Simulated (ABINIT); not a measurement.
WN2 (P-6m2), treated twice.

```xyz
3
Lattice="2.9164 0.0000 0.0000 -1.4582 2.5257 0.0000 0.0000 0.0000 3.9011" Properties=species:S:1:pos:R:3 pbc="T T T"
W     1.4582    0.8419    1.9506
N     0.0000    0.0000    3.1921
N     0.0000    0.0000    0.7090
```

The cell and positions are those that the Materials Project relaxed with its own functionals (PBE, PBE+U or r2SCAN), kept fixed. Spin-orbit coupling is left out unless a run names it.

The first (ABINIT, G0W0 on LDA, norm-conserving files, 3×3×4 mesh, 23 bands, screening to 87.1 eV, Godby-Needs plasmon pole) moved the gap on the mesh from 1.26 eV to 1.80 eV.

Q: What gap does the second give (ABINIT, QSGW on LDA, norm-conserving files, 3×3×4 mesh, 23 bands, screening to 87.1 eV, Godby-Needs plasmon pole, carried to self-consistency)?

1.83 eV, that is +0.03 eV from the first. Updating levels and orbitals weakens the screening, and without vertex terms the gap overshoots.

A denser mesh or path gives a starting gap of 1.18 eV: the GW mesh misses a band edge, so its gaps are not the fundamental one.

The 3×3×4 mesh is coarse for this cell, which bears on the long-range parts of exchange and screening.

Measured cost of this study's runs, whether or not they are used above (ABINIT, LDA, WN2, 3 atoms, cutoff 36 Ha), all on 4 MPI ranks of Arm Neoverse V1, shared host:

| run | k-mesh | bands | screening cutoff | frequencies | runs | wall time |
| --- | --- | --- | --- | --- | --- | --- |
| SCF | 9×9×6 | – | – | – | 1 | 17 s |
| states at fixed density | 3×3×4 | 27 | – | – | 1 | 4.7 s |
| screening | 3×3×4 | 23 | 3.2 Ha | plasmon pole | 1 | 3.3 s |
| G0W0 self-energy | 3×3×4 | 23 | 3.2 Ha | plasmon pole | 1 | 2.7 s |
| QSGW self-energy, one cycle | 3×3×4 | 23 | 3.2 Ha | plasmon pole | 5 | 11 to 12 s each |
| screening, one cycle | 3×3×4 | 23 | 3.2 Ha | plasmon pole | 8 | 2.7 to 3 s each |

Each time is that of one step. Some steps read the files of earlier runs, which need not all be listed here.

[Paths, hosts, dates, memory and timing lines, banners, echoed tables and standing remarks are left out of the program output.]

[Logs are printed without paths, hosts, clocks, repeated set-up lines and the standing remarks that a program may print on its own settings, such as how far it seeks lower states.]

[Runs of the session that timed out or met a known fault of the program may be left out.]

[Hosts, paths, dates, database ids (printed as entryN), source tags and the programs' standing remarks are cut or masked in the printed files.]

[G0W0 gaps are taken among the corrected bands and points alone; a level outside them can change the order at an edge.]

[Where the unnamed code stands beside ABINIT at settings called matched, ABINIT's density can come from a denser mesh and the files from another edition; pairs whose starting gaps differed by over 0.03 eV were left out, so agreement reads better than it is.]
